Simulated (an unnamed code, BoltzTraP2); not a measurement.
# GaN: deformation potentials from strained cells

Wanted: volume and shear deformation potentials of GaN, with elastic constants from the same runs. The cell was relaxed beforehand at this level; its volume lies 6.2 % under that of the starting entry.

Main program and level: unnamed code; DFT LDA, scalar-relativistic, plane waves, PAW.

## (1) Set-up

The structure is cubic, space group Fm-3m (No. 225). Conventional cell: a = 4.181 Å, b = 4.181 Å, c = 4.181 Å, α = 90.00°, β = 90.00°, γ = 90.00°. Ga has 6 N at 2.09 Å nearest. Nearest to N lie 6 Ga at 2.09 Å. Farther neighbours and most contacts between anions are not listed.

## (2) Tight relaxation

The runs that follow take small differences, which need a base closer to rest than an ordinary relaxation gives.

The input, input.yaml:

```yaml
crystal:
  lattice:
    - [0.0, 2.0905020402, 2.0905020402]
    - [2.0905020402, 0.0, 2.0905020402]
    - [2.0905020402, 2.0905020402, 0.0]
  atoms:
    - { symbol: Ga, position: [0.0, 0.0, 0.0] }
    - { symbol: "N", position: [0.5, 0.5, 0.5] }
kpoints:
  mp_grid: { grid: [14, 14, 14] }
hamiltonian:
  xc: lda
scf:
  occupations: { method: fixed }
output:
  forces: true
  stress: true
  eigenvalues: true
relax:
  adjacent_minimum: "off"
  f_tol: 0.001
  max_steps: 60
  cell: { stress_tol: 0.01 }
```

On the command line:

```console
$ dft run input.yaml --threads 2 --pin off --max-ram 5120MiB --backend cpu --events-out ev --progress --plain --runs-dir out
```

Numbers of over 12 decimals in the logs are rounded to 6 here.

Output:

```text
Engine: dft, x86_64-unknown-linux-gnu
Pseudopotentials: kind: paw
Pseudopotential: Ga, paw, valence charge 13, recommended cutoff 420 eV (normal), Ga.paw
Pseudopotential: N, paw, valence charge 5, recommended cutoff 420 eV (normal), N.paw
Functional definition: SPW92
  exchange = slater_x
  correlation = pw_c
Crystal: 2 atoms, lattice volume = 18.272 Å³
Basis set: ecut = 420 eV, 339 PW (Γ)
[...]
--- Relaxed structure (1 steps of the walk, 1 accepted, 1 SCFs on fresh bases) ---
  F+E_penalty+E_count = -4081.21305775 eV   max|allowed force component| = 3.524e-29 eV/Å   (the final SCF, on the basis selected at the relaxed cell)
  cell:  # Å, volume = 18.2718 Å³
    - [0.0, 2.0905020402, 2.0905020402]
    - [2.0905020402, 0.0, 2.0905020402]
    - [2.0905020402, 2.0905020402, 0.0]
  atoms:
    - { symbol: Ga, position: [0.0, 0.0, 0.0] }
    - { symbol: N, position: [0.500000, 0.500000, 0.500000] }
[key lines of the parts left out:]
SCF converged after 5 iterations
Free energy (F): -4081.213058 eV
Fermi energy:    13.411781 eV
P = ⅓ Tr σ = -0.0047 GPa (-0.047 kbar)
```

Run time: 1.1 s. Hardware: 2 threads of Intel Xeon 6975P-C (Granite Rapids), shared host; peak memory 0.35 GiB.

Little changed from the start: no atom moved by 0.005 Å and no cell edge by 0.1 %.

This step gave:

* free energy: -4081.2131 eV
* pressure: -0.004683 GPa
* energy per atom: -2040.6065 eV
* volume per atom: 9.136 Å³
* VBM k: 0, 0.1429, -0.2143
* CBM k: 0, -0.5, -0.5
* gap on the ground-state mesh: 0.6011 eV
* direct gap on the ground-state mesh: 3.222 eV

## (3) Curvature at the band edges

The curvature is taken from levels at small steps around each extremum, in 13 directions and at two step lengths.

input.yaml, the sections that differ from step 2:

```yaml
scf:
  occupations: { method: gaussian, width: 0.01 }
  n_extra_bands: 8
output:
  eigenvalues: true
  eigenstates:
    kpoints:
      - [0.0, -0.5, -0.5]
      - [0.0, -0.49733829, -0.49733829]
      - [0.00266171, -0.5, -0.49733829]
      - [0.00266171, -0.49733829, -0.5]
      - [0.001882113, -0.498117887, -0.496235774]
      - [-0.001882113, -0.498117887, -0.5]
      - [0.001882113, -0.496235774, -0.498117887]
      - [-0.001882113, -0.5, -0.498117887]
      [... 98 more points cut here ...]
checkpoint:
  read: start.run
  write: ck
  compress: false
  write_wavefunctions: false
  write_every: 100000
# crystal, kpoints, hamiltonian: as in step 2
# relax: removed
```

Output:

```text
[...]
Crystal: 2 atoms, lattice volume = 18.272 Å³
Basis set: ecut = 420 eV, 339 PW (Γ)
Bands: 17, of which v1, the nominal top of the filled ones, is band 9 counted from 1 (8 counted from 0)
Symmetry: 48 space group operations
[...]
k-points: 104 of 2744
[...]
--- Band table (eV; the first three rows and the last of 104) ---
  k-point 0: bands = [... 5 lower, -0.6340, 12.8470, 12.8470, 12.8470, 16.0695, 28.1540, 28.1540, 28.1540, ... 4 higher]
  k-point 1: bands = [... 5 lower, -0.6424, 12.2021, 12.8605, 12.8605, 16.5938, 26.4929, 27.7876, 27.7876, ... 4 higher]
  k-point 2: bands = [... 5 lower, -0.6508, 10.8668, 12.9010, 12.9010, 17.5382, 24.7361, 26.6702, 26.6702, ... 4 higher]
  k-point 103: bands = [... 5 lower, 2.3616, 7.3982, 8.2967, 8.6567, 18.3058, 23.3630, 23.7800, 24.2575, ... 4 higher]
[key lines of the parts left out:]
SCF converged after 6 iterations
Free energy (F): -4081.213058 eV
Fermi energy:    13.712488 eV
```

Wall time 0.97 s (2 threads); peak memory 0.35 GiB.

This step gave:

| Quantity | Value |
| --- | --- |
| gap | 0.5919 eV |
| least direct gap at the extrema | 3.798 eV |

Principal masses from central differences at 0.008 and 0.03 1/Å; none where several bands meet, where no mass tensor could be fitted or where the gap at the point is too small for a parabola. Band extrema:

```
      band     point  k1     k2      k3  valleys in the zone  degeneracy  E - E_VBM (eV)  direct gap there (eV)  m1 (m_e)  m2 (m_e)  m3 (m_e)  DOS mass of one valley (m_e)  conductivity mass (m_e)  non-parabolicity (1/eV)
conduction         X   0   -0.5    -0.5                    3           1          0.5919                  3.798     0.182     0.182      0.48                         0.252                     0.23                        -
   valence  Γ-K 0.47   0  0.177  -0.177                   12           1               0                  6.265      0.28      1.05       4.5                           1.1                    0.631                        -
```

The refined gap is 0.592 eV, 9 meV under the value on the ground-state mesh, which misses an extremum.

## (4) Strained cell: uniform, +0.5 %

Uniform scaling of the cell gives the volume potentials and the stiffness against it.

The cell differs from the one that the last finished run ended in (a 2.956 → 2.971 Å, b 2.956 → 2.971 Å, c 2.956 → 2.971 Å).

The input, input.yaml:

```yaml
crystal:
  lattice:
    - [0.0, 2.1009545504, 2.1009545504]
    - [2.1009545504, 0.0, 2.1009545504]
    - [2.1009545504, 2.1009545504, 0.0]
  atoms:
    - { symbol: Ga, position: [0.0, 0.0, 0.0] }
    - { symbol: "N", position: [0.5, 0.5, 0.5] }
kpoints:
  mp_grid: { grid: [10, 10, 10] }
hamiltonian:
  xc: lda
scf:
  occupations: { method: gaussian, width: 0.01 }
  n_extra_bands: 6
output:
  forces: true
  stress: true
  eigenvalues: true
  eigenstates:
    kpoints:
      - [0.0, 0.5, 0.5]
      - [0.5, 0.0, 0.5]
      - [0.5, 0.5, 0.0]
      - [0.0, -0.177045297, 0.177045297]
      - [-0.177045297, 0.0, 0.177045297]
      - [-0.177045297, 0.177045297, 0.0]
      - [-0.177045297, -0.354090595, -0.177045297]
      - [-0.177045297, -0.177045297, -0.354090595]
      - [-0.354090595, -0.177045297, -0.177045297]
  write_potential: true
  volumetric_format: npy
```

Output:

```text
[...]
Crystal: 2 atoms, lattice volume = 18.547 Å³
Basis set: ecut = 420 eV, 339 PW (Γ)
Bands: 15, of which v1, the nominal top of the filled ones, is band 9 counted from 1 (8 counted from 0)
Symmetry: 48 space group operations
[...]
k-points: 47 of 1000
[...]
k-point 0: bands = [... 5 lower, -0.9091, 12.5930, 12.5930, 12.5930, 15.6205, 27.7975, 27.7975, 27.7975, ... 2 higher]
  k-point 1: bands = [... 5 lower, -0.9225, 11.4425, 12.6176, 12.6176, 16.5349, 25.3850, 26.9968, 26.9968, ... 2 higher]
  k-point 2: bands = [... 5 lower, -0.9069, 9.3933, 12.6915, 12.6915, 17.7688, 23.3390, 25.2231, 25.2231, ... 2 higher]
  k-point 46: bands = [... 5 lower, 2.0773, 7.0581, 8.2907, 8.4714, 17.6488, 22.8249, 23.6441, 24.0276, ... 2 higher]
[key lines of the parts left out:]
SCF converged after 6 iterations
Free energy (F): -4081.209535 eV
Fermi energy:    13.378347 eV
P = ⅓ Tr σ = -3.6135 GPa (-36.135 kbar)
```

Run time: 0.51 s. Hardware: 2 threads; peak memory 0.33 GiB.

From the run's Fermi level; bands 1 to 9 are filled. Levels at the listed points:

```
     k1       k2       k3  band 7 (eV)  band 8 (eV)  band 9 (eV)  band 10 (eV)  band 11 (eV)  band 12 (eV)
      0      0.5      0.5       -7.548       -3.379       -3.379        0.2661         7.536         11.71
    0.5        0      0.5       -7.548       -3.379       -3.379        0.2661         7.536         11.71
    0.5      0.5        0       -7.548       -3.379       -3.379        0.2661         7.536         11.71
      0   -0.177    0.177       -5.019        -2.56      -0.2287         5.887         8.544         9.701
 -0.177        0    0.177       -5.019        -2.56      -0.2287         5.887         8.544         9.701
 -0.177    0.177        0       -5.019        -2.56      -0.2287         5.887         8.544         9.701
 -0.177  -0.3541   -0.177       -5.019        -2.56      -0.2287         5.887         8.544         9.701
 -0.177   -0.177  -0.3541       -5.019        -2.56      -0.2287         5.887         8.544         9.701
-0.3541   -0.177   -0.177       -5.019        -2.56      -0.2287         5.887         8.544         9.701
```

The pressure is -3.61 GPa.

The run ends at a pressure of -3.61 GPa.

## (5) Strained cell: uniform, -0.5 %

The opposite sign, so that central differences cancel the even orders.

The cell differs from the one that the last finished run ended in (a 2.971 → 2.942 Å, b 2.971 → 2.942 Å, c 2.971 → 2.942 Å).

input.yaml: that of step 4 with these lines changed.

```diff
@@ -2,5 +2,5 @@
   lattice:
-    - [0.0, 2.1009545504, 2.1009545504]
-    - [2.1009545504, 0.0, 2.1009545504]
-    - [2.1009545504, 2.1009545504, 0.0]
+    - [0.0, 2.08004953, 2.08004953]
+    - [2.08004953, 0.0, 2.08004953]
+    - [2.08004953, 2.08004953, 0.0]
   atoms:
```

Output:

```text
[...]
Crystal: 2 atoms, lattice volume = 17.999 Å³
Basis set: ecut = 420 eV, 339 PW (Γ)
Bands: 15, of which v1, the nominal top of the filled ones, is band 9 counted from 1 (8 counted from 0)
Symmetry: 48 space group operations
[...]
k-points: 47 of 1000
[...]
k-point 0: bands = [... 5 lower, -0.3549, 13.1064, 13.1064, 13.1064, 16.5278, 28.5169, 28.5169, 28.5169, ... 2 higher]
  k-point 1: bands = [... 5 lower, -0.3698, 11.9824, 13.1348, 13.1348, 17.4057, 26.0984, 27.8102, 27.8102, ... 2 higher]
  k-point 2: bands = [... 5 lower, -0.3528, 9.9091, 13.2172, 13.2172, 18.6146, 24.0706, 26.0268, 26.0268, ... 2 higher]
  k-point 46: bands = [... 5 lower, 2.6742, 7.4126, 8.6807, 8.9475, 18.4261, 23.5140, 24.4967, 24.8055, ... 2 higher]
[key lines of the parts left out:]
SCF converged after 6 iterations
Free energy (F): -4081.209546 eV
Fermi energy:    14.025157 eV
P = ⅓ Tr σ = 3.8652 GPa (38.652 kbar)
```

It took 0.48 s on 2 threads; peak memory 0.33 GiB.

From the run's Fermi level; bands 1 to 9 are filled. Levels at the listed points:

```
     k1       k2       k3  band 7 (eV)  band 8 (eV)  band 9 (eV)  band 10 (eV)  band 11 (eV)  band 12 (eV)
      0      0.5      0.5       -7.885       -3.592       -3.592        0.3633          7.47         11.91
    0.5        0      0.5       -7.885       -3.592       -3.592        0.3633          7.47         11.91
    0.5      0.5        0       -7.885       -3.592       -3.592        0.3633          7.47         11.91
      0   -0.177    0.177        -5.15       -2.741      -0.3265         6.088         8.691         9.733
 -0.177        0    0.177        -5.15       -2.741      -0.3265         6.088         8.691         9.733
 -0.177    0.177        0        -5.15       -2.741      -0.3265         6.088         8.691         9.733
 -0.177  -0.3541   -0.177        -5.15       -2.741      -0.3265         6.088         8.691         9.733
 -0.177   -0.177  -0.3541        -5.15       -2.741      -0.3265         6.088         8.691         9.733
-0.3541   -0.177   -0.177        -5.15       -2.741      -0.3265         6.088         8.691         9.733
```

The pressure is 3.87 GPa.

The run ends at a pressure of 3.87 GPa.

## (6) Strained cell: along z, +0.5 %

A stretch along z lowers the symmetry: it can split degenerate edges and shift valleys on the z axis against those on x and y.

The cell differs from the one that the last finished run ended in (a 2.942 → 2.964 Å, b 2.942 → 2.964 Å, c 2.942 → 2.956 Å).

input.yaml: that of step 5 with these lines changed.

```diff
@@ -2,5 +2,5 @@
   lattice:
-    - [0.0, 2.08004953, 2.08004953]
-    - [2.08004953, 0.0, 2.08004953]
-    - [2.08004953, 2.08004953, 0.0]
+    - [0.0, 2.0905020402, 2.1009545504]
+    - [2.0905020402, 0.0, 2.1009545504]
+    - [2.0905020402, 2.0905020402, 0.0]
   atoms:
```

Output:

```text
[...]
Crystal: 2 atoms, lattice volume = 18.363 Å³
Basis set: ecut = 420 eV, 339 PW (Γ)
Bands: 15, of which v1, the nominal top of the filled ones, is band 9 counted from 1 (8 counted from 0)
Symmetry: 16 space group operations
[...]
k-points: 102 of 1000
[...]
k-point 0: bands = [... 5 lower, -0.7228, 12.7464, 12.7464, 12.7934, 15.9194, 28.0081, 28.0484, 28.0484, ... 2 higher]
  k-point 1: bands = [... 5 lower, -0.7373, 11.6204, 12.7749, 12.8015, 16.8213, 25.6202, 27.2148, 27.3169, ... 2 higher]
  k-point 2: bands = [... 5 lower, -0.7235, 9.5633, 12.8586, 12.8710, 18.0473, 23.5791, 25.4289, 25.5495, ... 2 higher]
  k-point 101: bands = [... 5 lower, 2.4406, 5.9243, 10.1634, 10.1634, 13.9270, 21.1459, 25.3262, 27.9765, ... 2 higher]
[key lines of the parts left out:]
SCF converged after 6 iterations
Free energy (F): -4081.212287 eV
Fermi energy:    13.587996 eV
P = ⅓ Tr σ = -1.2339 GPa (-12.339 kbar)
```

Run time: 0.73 s. Hardware: 2 threads; peak memory 0.35 GiB; 1.3 s of CPU time.

From the run's Fermi level; bands 1 to 9 are filled. Levels at the listed points:

```
     k1       k2       k3  band 7 (eV)  band 8 (eV)  band 9 (eV)  band 10 (eV)  band 11 (eV)  band 12 (eV)
      0      0.5      0.5       -7.651       -3.491        -3.42        0.2833         7.498          11.8
    0.5        0      0.5       -7.651       -3.491        -3.42        0.2833         7.498          11.8
    0.5      0.5        0       -7.664       -3.425       -3.425         0.339         7.558         11.74
      0   -0.177    0.177        -5.04        -2.63      -0.2614         5.956         8.571         9.741
 -0.177        0    0.177        -5.04        -2.63      -0.2614         5.956         8.571         9.741
 -0.177    0.177        0       -5.095        -2.59       -0.251          5.96         8.641         9.665
 -0.177  -0.3541   -0.177        -5.04        -2.63      -0.2614         5.956         8.571         9.741
 -0.177   -0.177  -0.3541       -5.095        -2.59       -0.251          5.96         8.641         9.665
-0.3541   -0.177   -0.177        -5.04        -2.63      -0.2614         5.956         8.571         9.741
```

At this level the gap is 0.57 eV on the k-mesh of the self-consistent run, which can miss the band edges.

## (7) Strained cell: along z, -0.5 %

The same strain reversed: the difference of the two runs gives the linear term.

The cell differs from the one that the last finished run ended in (a 2.964 → 2.949 Å, b 2.964 → 2.949 Å, γ 59.8 → 60.2°).

input.yaml: that of step 6 with these lines changed.

```diff
@@ -2,4 +2,4 @@
   lattice:
-    - [0.0, 2.0905020402, 2.1009545504]
-    - [2.0905020402, 0.0, 2.1009545504]
+    - [0.0, 2.0905020402, 2.08004953]
+    - [2.0905020402, 0.0, 2.08004953]
     - [2.0905020402, 2.0905020402, 0.0]
```

Output:

```text
[...]
Crystal: 2 atoms, lattice volume = 18.180 Å³
Basis set: ecut = 420 eV, 339 PW (Γ)
Bands: 15, of which v1, the nominal top of the filled ones, is band 9 counted from 1 (8 counted from 0)
Symmetry: 16 space group operations
[...]
k-points: 102 of 1000
[...]
k-point 0: bands = [... 5 lower, -0.5380, 12.9014, 12.9492, 12.9492, 16.2218, 28.2614, 28.2614, 28.3016, ... 2 higher]
  k-point 1: bands = [... 5 lower, -0.5531, 11.8004, 12.9477, 12.9738, 17.1116, 25.8581, 27.4869, 27.5872, ... 2 higher]
  k-point 2: bands = [... 5 lower, -0.5388, 9.7352, 13.0338, 13.0463, 18.3292, 23.8230, 25.6948, 25.8193, ... 2 higher]
  k-point 101: bands = [... 5 lower, 2.7172, 6.0443, 10.2666, 10.2666, 14.1002, 21.2596, 25.6944, 28.2206, ... 2 higher]
[key lines of the parts left out:]
SCF converged after 6 iterations
Free energy (F): -4081.212301 eV
Fermi energy:    13.791234 eV
P = ⅓ Tr σ = 1.2569 GPa (12.569 kbar)
```

Wall time 0.71 s (2 threads); peak memory 0.35 GiB; 1.2 s of CPU time.

From the run's Fermi level; bands 1 to 9 are filled. Levels at the listed points:

```
     k1       k2       k3  band 7 (eV)  band 8 (eV)  band 9 (eV)  band 10 (eV)  band 11 (eV)  band 12 (eV)
      0      0.5      0.5        -7.76        -3.53       -3.457        0.3654         7.529         11.84
    0.5        0      0.5        -7.76        -3.53       -3.457        0.3654         7.529         11.84
    0.5      0.5        0       -7.747       -3.525       -3.525        0.3089         7.468          11.9
      0   -0.177    0.177       -5.108       -2.651      -0.2748         6.038         8.678         9.713
 -0.177        0    0.177       -5.108       -2.651      -0.2748         6.038         8.678         9.713
 -0.177    0.177        0       -5.053       -2.691      -0.2852         6.034         8.611         9.789
 -0.177  -0.3541   -0.177       -5.108       -2.651      -0.2748         6.038         8.678         9.713
 -0.177   -0.177  -0.3541       -5.053       -2.691      -0.2852         6.034         8.611         9.789
-0.3541   -0.177   -0.177       -5.108       -2.651      -0.2748         6.038         8.678         9.713
```

The run ends at a pressure of 1.26 GPa.

## (8) Strained cell: shear along [111], +0.5 %

A shear along [111] gives the trigonal potential and C44.

The cell differs from the one that the last finished run ended in (a 2.949 → 2.971 Å, b 2.949 → 2.971 Å, c 2.956 → 2.971 Å, α 59.9 → 59.3°, β 59.9 → 59.3°, γ 60.2 → 59.3°).

input.yaml: that of step 7 with these lines changed.

```diff
@@ -2,5 +2,5 @@
   lattice:
-    - [0.0, 2.0905020402, 2.08004953]
-    - [2.0905020402, 0.0, 2.08004953]
-    - [2.0905020402, 2.0905020402, 0.0]
+    - [0.0209050204, 2.1009545504, 2.1009545504]
+    - [2.1009545504, 0.0209050204, 2.1009545504]
+    - [2.1009545504, 2.1009545504, 0.0209050204]
   atoms:
```

Output:

```text
[...]
Crystal: 2 atoms, lattice volume = 18.270 Å³
Basis set: ecut = 420 eV, 339 PW (Γ)
Bands: 15, of which v1, the nominal top of the filled ones, is band 9 counted from 1 (8 counted from 0)
Symmetry: 12 space group operations
[...]
k-points: 116 of 1000
[...]
k-point 0: bands = [... 5 lower, -0.6328, 12.7136, 12.9173, 12.9173, 16.0656, 27.8644, 28.3083, 28.3083, ... 2 higher]
  k-point 1: bands = [... 5 lower, -0.6469, 11.7545, 12.7695, 12.9392, 16.9593, 25.7944, 27.2744, 27.4598, ... 2 higher]
  k-point 2: bands = [... 5 lower, -0.6315, 9.6986, 12.8556, 13.0044, 18.1657, 23.7368, 25.5228, 25.6401, ... 2 higher]
  k-point 115: bands = [... 5 lower, -0.4944, 4.7611, 13.3164, 13.3164, 18.4126, 22.7188, 22.7188, 23.0200, ... 2 higher]
[key lines of the parts left out:]
SCF converged after 6 iterations
Free energy (F): -4081.208888 eV
Fermi energy:    13.720131 eV
P = ⅓ Tr σ = 0.0156 GPa (0.156 kbar)
```

Elapsed: 0.84 s, on 2 threads; peak memory 0.36 GiB; 1.5 s of CPU time.

From the run's Fermi level; bands 1 to 9 are filled. Levels at the listed points:

```
     k1       k2       k3  band 7 (eV)  band 8 (eV)  band 9 (eV)  band 10 (eV)  band 11 (eV)  band 12 (eV)
      0      0.5      0.5       -7.735       -3.601       -3.404        0.2916         7.489         11.78
    0.5        0      0.5       -7.735       -3.601       -3.404        0.2916         7.489         11.78
    0.5      0.5        0       -7.735       -3.601       -3.404        0.2916         7.489         11.78
      0   -0.177    0.177       -5.063       -2.647      -0.3392         5.915         8.532         9.689
 -0.177        0    0.177       -5.063       -2.647      -0.3392         5.915         8.532         9.689
 -0.177    0.177        0       -5.063       -2.647      -0.3392         5.915         8.532         9.689
 -0.177  -0.3541   -0.177       -5.148       -2.687      -0.2529         6.005         8.663         9.694
 -0.177   -0.177  -0.3541       -5.148       -2.687      -0.2529         6.005         8.663         9.694
-0.3541   -0.177   -0.177       -5.148       -2.687      -0.2529         6.005         8.663         9.694
```

The run ends at a pressure of 0.02 GPa.

(Continued in part 2 of 2.)

[Launcher and loader lines and one remark on files are left out of these logs.]

[Logs are printed without paths, hosts, clocks, repeated set-up lines and the standing remarks that a program may print on its own settings, such as how far it seeks lower states.]

[Hosts, paths, dates, database ids (printed as entryN), source tags and the programs' standing remarks are cut or masked in the printed files.]
